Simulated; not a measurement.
**TePb: what the settings do to the optical spectrum**

Settings are changed, step by step, from a base run on TePb.

Program: an electronic-structure code. Level of theory: DFT, PBE, plane-wave PAW, default files, scalar-relativistic, independent-particle optical response without local fields. Results are calculated unless marked as measured.

In doubt: masses and optical values from hybrid runs of this build are listed as unsure, which bears on optical spectra.

## 1. Starting point

Symmetry: Fm-3m, No. 225, cubic system. Conventional cell: a = 6.462 Å, b = 6.462 Å, c = 6.462 Å, α = 90.00°, β = 90.00°, γ = 90.00°. Nearest to Pb lie 6 Te at 3.23 Å. Nearest to Te lie 6 Pb at 3.23 Å. Farther neighbours and most contacts between anions are not listed.

As a file:

```cif
data_structure
_symmetry_space_group_name_H-M 'Fm-3m'
_symmetry_Int_Tables_number 225
_cell_length_a 6.4620
_cell_length_b 6.4620
_cell_length_c 6.4620
_cell_angle_alpha 90.000
_cell_angle_beta 90.000
_cell_angle_gamma 90.000
_cell_volume 269.84
loop_
_atom_site_label
_atom_site_type_symbol
_atom_site_symmetry_multiplicity
_atom_site_Wyckoff_symbol
_atom_site_fract_x
_atom_site_fract_y
_atom_site_fract_z
_atom_site_occupancy
Pb1 Pb 4 a 0.00000 0.00000 0.00000 1
Te1 Te 4 b 0.50000 0.00000 0.00000 1
```

## 2. Spectrum

With the density converged, the vertical transitions are summed over the zone.

The input, input.yaml:

```yaml
crystal:
  lattice:
    - [0.0, 3.231, 3.231]
    - [3.231, 0.0, 3.231]
    - [3.231, 3.231, 0.0]
  atoms:
    - { symbol: Pb, position: [0.0, 0.0, 0.0] }
    - { symbol: Te, position: [0.5, 0.5, 0.5] }
kpoints:
  mp_grid: { grid: [6, 6, 6] }
scf:
  occupations: { method: fixed }
hamiltonian:
  xc: pbe
  pseudopotentials: { kind: paw }
output:
  optics:
    e_range: [0, 20]
    de: 0.05
    sigma: 0.15
    nscf_kmesh: { grid: [8, 8, 8] }
    bands: { spectra_wanted_up_to: 20 }
```

Launch:

```bash
> dft run input.yaml --threads 4 --pin off --max-ram 8192MiB --backend cpu --events-out ev --progress --plain --runs-dir out
```

Numbers of over 12 decimals in the logs are rounded to 6 here.

The program printed:

```text
[...]
Crystal: 2 atoms, lattice volume = 67.459 Å³
Basis set: ecut = 420 eV, 1363 PW (Γ)
Bands: 19, of which v1, the nominal top of the filled ones, is band 15 counted from 1 (14 counted from 0)
[...]
Space group: Fm-3m (ITA 225), of the structure as read, at distance tolerance 4.1e-5 Å
k-points: 16 of 216
[...]
preconditioner: auto → none  [insulator: Δε(μ)=0.728 eV  Ē_g=14.736 eV  n_scr=14 (ndim 8)  ℏωp=20.2 eV  f_vac=0.014  ε∞_Penn≈2.9]
[...]
SCF 1 converged in 9 iterations: F = -18887.165171 eV  dr2 = 3.49e-13
[...]
SCF converged after 9 iterations
Free energy (F): -18887.165171 eV
[...]
Fermi energy:    8.705625 eV
[...]
(head of the table of spectra)
# eps_inf(xx yy zz) = 29.352620 29.352620 29.352620
# eps_inf_bands = all
# eps_inf_summed_bands(xx yy zz) = 29.287387 29.287387 29.287387
# eps_inf_completed(xx yy zz) = 29.352620 29.352620 29.352620
# k_sum = mesh_cells
# eps2_relative_error = 0.0010
# eps_inf_relative_error = 0.0037
# f_sum_n_eff(xx yy zz) = 24.861517 24.861517 24.861517 of n_electrons = 30.000000
# f_sum_n_eff_momentum_only(xx yy zz) = 12.776321 12.776321 12.776321
# n_bands = 50
# n_bands_set_by = photon_energy
# valid_up_to_ev = 29.991611
# evaluated_top_ev = 68.500000
# all_electron_strengths = true
# band_completion = completed
# lanczos_steps = 6
# wanted_up_to_ev = 20.000000
# change_inside_cells = 0.0005 (estimated)
```

It took 18 s on 4 threads of AMD EPYC 9R14 (Zen 4), shared host; peak memory 0.75 GiB.

Numbers from this step:

* electronic dielectric constant ε∞, mean over x, y and z (by symmetry where fewer were run): 29.35
* absorption onset, first axis (α over 10⁴ cm⁻¹, or the direct gap if that lies higher): 0.9502 eV
* main peak of Im epsilon, first axis: 1.915 eV
* centre of weight of the strongest loss peak in the window: 14.36 eV
* photocurrent from vertical transitions in a film 500 nm thick on a perfect mirror (two passes), AM1.5G, no front reflection, all carriers collected: 51.59 mA/cm²
* least direct gap on the mesh: 0.7302 eV
* bands summed: 50
* spectra valid up to: 29.99 eV
* program's estimate of the k-sum error in Im epsilon: 0.1 %
* electrons in the f-sum: 24.86

Im ε, any direction against photon energy; read off at these points:

photon energy (eV), Im ε, any direction and a bar:
```
     0.50        0.0 
     1.00        1.8 #
     1.50       27.7 #########
     1.90       93.5 ##############################
     2.00       88.4 ############################
     2.50       29.7 ##########
     3.00       12.0 ####
     3.50        6.0 ##
     4.00        3.4 #
     4.50        2.3 #
     5.00        1.7 #
     5.50        3.0 #
     6.00        4.6 #
     6.50        5.0 ##
     7.00        5.0 ##
     7.50        3.2 #
     8.00        2.1 #
     8.50        1.8 #
     9.00        1.6 #
     9.50        1.9 #
    10.00        1.5 
    10.50        1.2 
    11.00        0.9 
    11.50        0.8 
    12.00        0.7 
    12.50        0.6 
    13.00        0.5 
    13.50        0.5 
    14.00        0.4 
    14.50        0.3 
    15.00        0.3 
    15.50        0.3 
    16.00        0.3 
    16.50        0.2 
    17.00        0.2 
    17.50        0.2 
    18.00        0.4 
    18.50        0.6 
    19.00        0.4 
    19.50        0.4 
    20.00        0.4
```

The Im ε, any direction has its highest peak at 1.9 eV. 

## 3. Base functional on a coarse mesh, 6×6×6

To tell the functional's effect from that of the sum over k, the base functional is repeated as a sum at the points of a coarse mesh.

input.yaml, the sections that differ from step 2:

```yaml
kpoints:
  mp_grid: { grid: [5, 5, 5] }
scf:
  occupations: { method: fixed }
  n_extra_bands: 12
output:
  optics:
    e_range: [0, 12]
    de: 0.05
    sigma: 0.2
    nscf_kmesh: { grid: [6, 6, 6] }
    kdotp_interpolation: "off"
    bands: scf
# crystal, hamiltonian: as in step 2
```

The program printed:

```text
[...]
Crystal: 2 atoms, lattice volume = 67.459 Å³
Basis set: ecut = 420 eV, 1363 PW (Γ)
Bands: 27, of which v1, the nominal top of the filled ones, is band 15 counted from 1 (14 counted from 0)
[...]
k-points: 10 of 125
[...]
SCF 1 converged in 9 iterations: F = -18887.165837 eV  dr2 = 1.89e-13
[...]
SCF converged after 9 iterations
Free energy (F): -18887.165837 eV
[...]
Fermi energy:    8.539288 eV
[...]
(head of the table of spectra)
# eps_inf(xx yy zz) = 30.732443 30.732443 30.732443
# eps_inf_bands = summed_by_request
# eps_inf_summed_bands(xx yy zz) = 30.732443 30.732443 30.732443
# k_sum = mesh_points (output.optics.kdotp_interpolation: off)
# eps_inf_relative_error = 0.1132
# f_sum_n_eff(xx yy zz) = 13.496560 13.496560 13.496560 of n_electrons = 30.000000
# f_sum_n_eff_momentum_only(xx yy zz) = 9.465894 9.465894 9.465894
# n_bands = 27
# valid_up_to_ev = 12.799427
# evaluated_top_ev = 55.350000
# all_electron_strengths = true
```

Run time: 1.2 s. Hardware: 4 threads; peak memory 0.38 GiB; 3.6 s of CPU time.

Numbers from this step:

| Item | Value |
| --- | --- |
| electronic dielectric constant ε∞, mean over x, y and z (by symmetry where fewer were run) | 30.73 |
| least direct gap on the mesh | 0.7305 eV |
| bands summed | 27 |
| spectra valid up to | 12.80 eV |
| electrons in the f-sum | 13.50 |

The sum runs over mesh points 0.28 Å⁻¹ apart with no interpolation, so peaks are partly noise of the mesh and static values carry its error.

The runs together. Im ε against photon energy; read off at these points:

| photon energy (eV) | base run | base functional on a coarse mesh, 6×6×6 |
| --- | --- | --- |
| 0 | 0 | 0 |
| 1 | 1.82 | 4.56 |
| 2 | 88.4 | 95.5 |
| 3 | 12.0 | 9.25 |
| 4 | 3.41 | 4.95 |
| 5 | 1.75 | 1.36 |
| 6 | 4.59 | 3.61 |
| 7 | 5.01 | 4.29 |
| 8 | 2.12 | 1.71 |
| 9 | 1.64 | 1.15 |
| 10 | 1.53 | 1.73 |
| 11 | 0.947 | 0.638 |
| 12 | 0.712 | 0.961 |
| 13 | 0.542 | - |
| 14 | 0.387 | - |
| 15 | 0.345 | - |
| 16 | 0.261 | - |
| 17 | 0.205 | - |
| 18 | 0.434 | - |
| 19 | 0.433 | - |
| 20 | 0.370 | - |

ε∞ goes from 29.4 to 30.7 and the least direct gap stays at 0.730 eV, in 6.8 % of the base run's time. The lines are 0.2 eV wide here and 0.15 eV there, which moves peaks by itself. This run lacks the estimate for the higher bands; the summed bands alone gave 29.3 in the other.

## 4. Hybrid HSE06

A hybrid functional mixes in exact exchange, which opens the gap towards quasiparticle values at a higher cost.

This step: DFT, HSE06, plane-wave PAW, default files, scalar-relativistic, independent-particle optical response without local fields.

input.yaml, as its differences from that of step 3:

```diff
@@ -14,3 +14,3 @@
 hamiltonian:
-  xc: pbe
+  xc: hse06
   pseudopotentials: { kind: paw }
@@ -22,3 +22,2 @@
     nscf_kmesh: { grid: [6, 6, 6] }
-    kdotp_interpolation: "off"
     bands: scf
```

The program printed:

```text
[...]
Crystal: 2 atoms, lattice volume = 67.459 Å³
Basis set: ecut = 420 eV, 1363 PW (Γ)
Bands: 27, of which v1, the nominal top of the filled ones, is band 15 counted from 1 (14 counted from 0)
[...]
k-points: 10 of 125
[...]
SCF 4 converged in 4 iterations: F = -18895.297031 eV  dr2 = 2.93e-13
[...]
Free energy (F): -18895.297031 eV
[...]
Fermi energy:    8.279989 eV
[...]
(head of the table of spectra)
# eps_inf(xx yy zz) = 21.249667 21.249667 21.249667
# eps_inf_bands = summed_by_request
# eps_inf_summed_bands(xx yy zz) = 21.249667 21.249667 21.249667
# k_sum = mesh_points (a hybrid's exchange is known at the k-points alone)
# f_sum_n_eff(xx yy zz) = 14.895766 14.895766 14.895766 of n_electrons = 30.000000
# f_sum_n_eff_momentum_only(xx yy zz) = 8.470868 8.470868 8.470868
# n_bands = 27
# valid_up_to_ev = 8.460633
# evaluated_top_ev = 59.050000
# all_electron_strengths = true
```

Wall time 5.2 min (4 threads); peak memory 1.6 GiB.

Numbers from this step:

| Item | Value |
| --- | --- |
| electronic dielectric constant ε∞, mean over x, y and z (by symmetry where fewer were run) | 21.25 |
| least direct gap on the mesh | 1.113 eV |
| spectra valid up to | 8.461 eV |
| electrons in the f-sum | 14.90 |

The sum runs over mesh points 0.28 Å⁻¹ apart with no interpolation, so peaks are partly noise of the mesh and static values carry its error.

The runs together. The Im ε by photon energy; read off at these points:

| photon energy (eV) | yardstick | hybrid HSE06 |
| --- | --- | --- |
| 0.00 | 0 | 0 |
| 0.25 | 0.0113 | 0 |
| 0.50 | 0.963 | 1.6e-4 |
| 0.75 | 3.63 | 0.0730 |
| 1.00 | 4.56 | 1.44 |
| 1.25 | 24.5 | 1.86 |
| 1.50 | 17.7 | 13.2 |
| 1.75 | 50.6 | 12.5 |
| 2.00 | 95.5 | 5.40 |
| 2.25 | 62.4 | 40.6 |
| 2.50 | 30.9 | 90.3 |
| 2.75 | 15.6 | 43.5 |
| 3.00 | 9.25 | 23.2 |
| 3.25 | 8.31 | 21.9 |
| 3.50 | 5.14 | 9.39 |
| 3.75 | 4.58 | 10.3 |
| 4.00 | 4.95 | 7.24 |
| 4.25 | 3.37 | 3.93 |
| 4.50 | 2.10 | 3.78 |
| 4.75 | 1.96 | 5.41 |
| 5.00 | 1.36 | 2.99 |
| 5.25 | 2.37 | 2.60 |
| 5.50 | 4.31 | 1.64 |
| 5.75 | 1.41 | 1.66 |
| 6.00 | 3.61 | 2.73 |
| 6.25 | 6.11 | 4.50 |
| 6.50 | 4.03 | 1.59 |
| 6.75 | 5.44 | 3.15 |
| 7.00 | 4.29 | 5.62 |
| 7.25 | 4.36 | 4.44 |
| 7.50 | 4.66 | 4.97 |
| 7.75 | 3.36 | 4.06 |
| 8.00 | 1.71 | 4.16 |
| 8.25 | 1.03 | 4.24 |
| 8.50 | 1.24 | - |
| 8.75 | 2.41 | - |
| 9.00 | 1.15 | - |
| 9.25 | 1.36 | - |
| 9.50 | 2.51 | - |
| 9.75 | 1.81 | - |
| 10.00 | 1.73 | - |
| 10.25 | 1.46 | - |
| 10.50 | 1.19 | - |
| 10.75 | 0.890 | - |
| 11.00 | 0.638 | - |
| 11.25 | 0.861 | - |
| 11.50 | 0.811 | - |
| 11.75 | 0.593 | - |
| 12.00 | 0.961 | - |

Against “base functional on a coarse mesh, 6×6×6”: ε∞ goes from 30.7 to 21.2 and the least direct gap goes from 0.730 to 1.11 eV, at 250 times that run's time.

## 5. Functional LDA

Another local or semilocal functional on the same cell shows how much of the result is the choice of functional.

This step: DFT, LDA, plane-wave PAW, default files, scalar-relativistic, independent-particle optical response without local fields.

The input, input.yaml:

```yaml
crystal:
  lattice:
    - [0.0, 3.231, 3.231]
    - [3.231, 0.0, 3.231]
    - [3.231, 3.231, 0.0]
  atoms:
    - { symbol: Pb, position: [0.0, 0.0, 0.0] }
    - { symbol: Te, position: [0.5, 0.5, 0.5] }
kpoints:
  mp_grid: { grid: [6, 6, 6] }
scf:
  occupations: { method: fixed }
hamiltonian:
  xc: lda
  pseudopotentials: { kind: paw }
output:
  optics:
    e_range: [0, 20]
    de: 0.05
    sigma: 0.15
    nscf_kmesh: { grid: [8, 8, 8] }
    bands: { spectra_wanted_up_to: 20 }
```

The program printed:

```text
[...]
Crystal: 2 atoms, lattice volume = 67.459 Å³
Basis set: ecut = 420 eV, 1363 PW (Γ)
Bands: 19, of which v1, the nominal top of the filled ones, is band 15 counted from 1 (14 counted from 0)
[...]
k-points: 16 of 216
[...]
SCF 1 converged in 8 iterations: F = -18430.256212 eV  dr2 = 8.78e-12
[...]
SCF converged after 8 iterations
Free energy (F): -18430.256212 eV
[...]
Fermi energy:    8.340618 eV
[...]
(head of the table of spectra)
# eps_inf(xx yy zz) = 32.110401 32.110401 32.110401
# eps_inf_bands = all
# eps_inf_summed_bands(xx yy zz) = 32.045303 32.045303 32.045303
# eps_inf_completed(xx yy zz) = 32.110401 32.110401 32.110401
# k_sum = mesh_cells
# eps2_relative_error = 0.0011
# eps_inf_relative_error = 0.0037
# f_sum_n_eff(xx yy zz) = 24.957029 24.957029 24.957029 of n_electrons = 30.000000
# f_sum_n_eff_momentum_only(xx yy zz) = 12.796601 12.796601 12.796601
# n_bands = 50
# n_bands_set_by = photon_energy
# valid_up_to_ev = 29.958623
# evaluated_top_ev = 68.350000
# all_electron_strengths = true
# band_completion = completed
# lanczos_steps = 6
# wanted_up_to_ev = 20.000000
# change_inside_cells = 0.0005 (estimated)
```

Elapsed: 18 s, on 4 threads; peak memory 0.74 GiB; 70 s of CPU time.

Read-outs, printed or worked out from the files:

```
electronic dielectric constant ε∞, mean over x, y and z (by symmetry where fewer were run)                                                          : 32.11
absorption onset, first axis (α over 10⁴ cm⁻¹, or the direct gap if that lies higher)                                                               : 0.8710 eV
main peak of Im epsilon, first axis                                                                                                                 : 1.823 eV
centre of weight of the strongest loss peak in the window                                                                                           : 14.30 eV
photocurrent from vertical transitions in a film 500 nm thick on a perfect mirror (two passes), AM1.5G, no front reflection, all carriers collected : 54.46 mA/cm²
least direct gap on the mesh                                                                                                                        : 0.6505 eV
bands summed                                                                                                                                        : 50
spectra valid up to                                                                                                                                 : 29.96 eV
program's estimate of the k-sum error in Im epsilon                                                                                                 : 0.11 %
electrons in the f-sum                                                                                                                              : 24.96
```

The Im ε has structure finer than the step of the table below, so its rows give means over 0.5 eV, whole bins alone (the curve runs from 0 to 20 eV). Peaks (eV: height): base run 1.90: 93.5; functional LDA 1.80: 103.

The runs together. The Im ε by photon energy; means over each step:

| photon energy (eV) | base run | functional LDA |
| --- | --- | --- |
| 0.5 | 0.0360 | 0.107 |
| 1.0 | 2.57 | 4.37 |
| 1.5 | 32.5 | 48.0 |
| 2.0 | 78.8 | 77.8 |
| 2.5 | 31.2 | 26.5 |
| 3.0 | 12.4 | 10.8 |
| 3.5 | 6.11 | 5.40 |
| 4.0 | 3.47 | 3.11 |
| 4.5 | 2.28 | 2.06 |
| 5.0 | 1.82 | 1.72 |
| 5.5 | 2.81 | 2.67 |
| 6.0 | 4.36 | 4.29 |
| 6.5 | 4.94 | 5.11 |
| 7.0 | 4.92 | 4.77 |
| 7.5 | 3.22 | 3.15 |
| 8.0 | 2.15 | 2.11 |
| 8.5 | 1.79 | 1.76 |
| 9.0 | 1.66 | 1.64 |
| 9.5 | 1.85 | 1.81 |
| 10.0 | 1.56 | 1.56 |
| 10.5 | 1.16 | 1.17 |
| 11.0 | 0.946 | 0.944 |
| 11.5 | 0.773 | 0.776 |
| 12.0 | 0.702 | 0.704 |
| 12.5 | 0.626 | 0.629 |
| 13.0 | 0.544 | 0.547 |
| 13.5 | 0.471 | 0.476 |
| 14.0 | 0.386 | 0.394 |
| 14.5 | 0.331 | 0.336 |
| 15.0 | 0.342 | 0.350 |
| 15.5 | 0.316 | 0.327 |
| 16.0 | 0.262 | 0.261 |
| 16.5 | 0.204 | 0.210 |
| 17.0 | 0.196 | 0.200 |
| 17.5 | 0.166 | 0.222 |
| 18.0 | 0.437 | 0.585 |
| 18.5 | 0.595 | 0.525 |
| 19.0 | 0.436 | 0.420 |
| 19.5 | 0.388 | 0.386 |

ε∞ goes from 29.4 to 32.1, the least direct gap goes from 0.730 to 0.651 eV, the onset goes from 0.950 to 0.871 eV and the main peak goes from 1.91 to 1.82 eV, at about the same cost.

## 6. Functional r2SCAN

r2SCAN is a meta-GGA; through the kinetic-energy density it tends to open gaps somewhat over a GGA.

This step: DFT, r2SCAN, plane-wave PAW, default files, scalar-relativistic, independent-particle optical response without local fields.

input.yaml, as its differences from that of step 5:

```diff
@@ -13,3 +13,3 @@
 hamiltonian:
-  xc: lda
+  xc: r2scan
   pseudopotentials: { kind: paw }
```

The program printed:

```text
[...]
Crystal: 2 atoms, lattice volume = 67.459 Å³
Basis set: ecut = 500 eV, 1687 PW (Γ), exchange–correlation on 144×144×144 points (64 copies of the dense FFT grid, shifted against one another)
Bands: 19, of which v1, the nominal top of the filled ones, is band 15 counted from 1 (14 counted from 0)
[...]
k-points: 16 of 216
[...]
SCF 1 converged in 9 iterations: F = -18916.676124 eV  dr2 = 5.71e-13
[...]
SCF converged after 9 iterations
Free energy (F): -18916.676124 eV
[...]
Fermi energy:    8.595177 eV
[...]
(head of the table of spectra)
# eps_inf(xx yy zz) = 23.456660 23.456660 23.456660
# eps_inf_bands = all
# eps_inf_summed_bands(xx yy zz) = 23.395622 23.395622 23.395622
# eps_inf_completed(xx yy zz) = 23.456660 23.456660 23.456660
# k_sum = mesh_cells
# eps2_relative_error = 0.0009
# eps_inf_relative_error = 0.0037
# f_sum_n_eff(xx yy zz) = 26.093489 26.093489 26.093489 of n_electrons = 30.000000
# f_sum_n_eff_momentum_only(xx yy zz) = 12.220310 12.220310 12.220310
# n_bands = 50
# n_bands_set_by = photon_energy
# valid_up_to_ev = 31.348927
# evaluated_top_ev = 70.750000
# all_electron_strengths = true
# band_completion = completed
# lanczos_steps = 7
# wanted_up_to_ev = 20.000000
# change_inside_cells = 0.0005 (estimated)
```

Run time: 22 s. Hardware: 4 threads; peak memory 0.95 GiB; 85 s of CPU time.

Numbers from this step:

* electronic dielectric constant ε∞, mean over x, y and z (by symmetry where fewer were run): 23.46
* absorption onset, first axis (α over 10⁴ cm⁻¹, or the direct gap if that lies higher): 1.211 eV
* main peak of Im epsilon, first axis: 2.209 eV
* centre of weight of the strongest loss peak in the window: 14.91 eV
* photocurrent from vertical transitions in a film 500 nm thick on a perfect mirror (two passes), AM1.5G, no front reflection, all carriers collected: 41.29 mA/cm²
* least direct gap on the mesh: 1.017 eV
* spectra valid up to: 31.35 eV
* program's estimate of the k-sum error in Im epsilon: 0.09 %
* electrons in the f-sum: 26.09

(Continued in part 2 of 2.)

[Logs are printed without paths, hosts, clocks, repeated set-up lines and the standing remarks that a program may print on its own settings, such as how far it seeks lower states.]

[Hosts, paths, dates, database ids (printed as entryN), source tags and the programs' standing remarks are cut or masked in the printed files.]
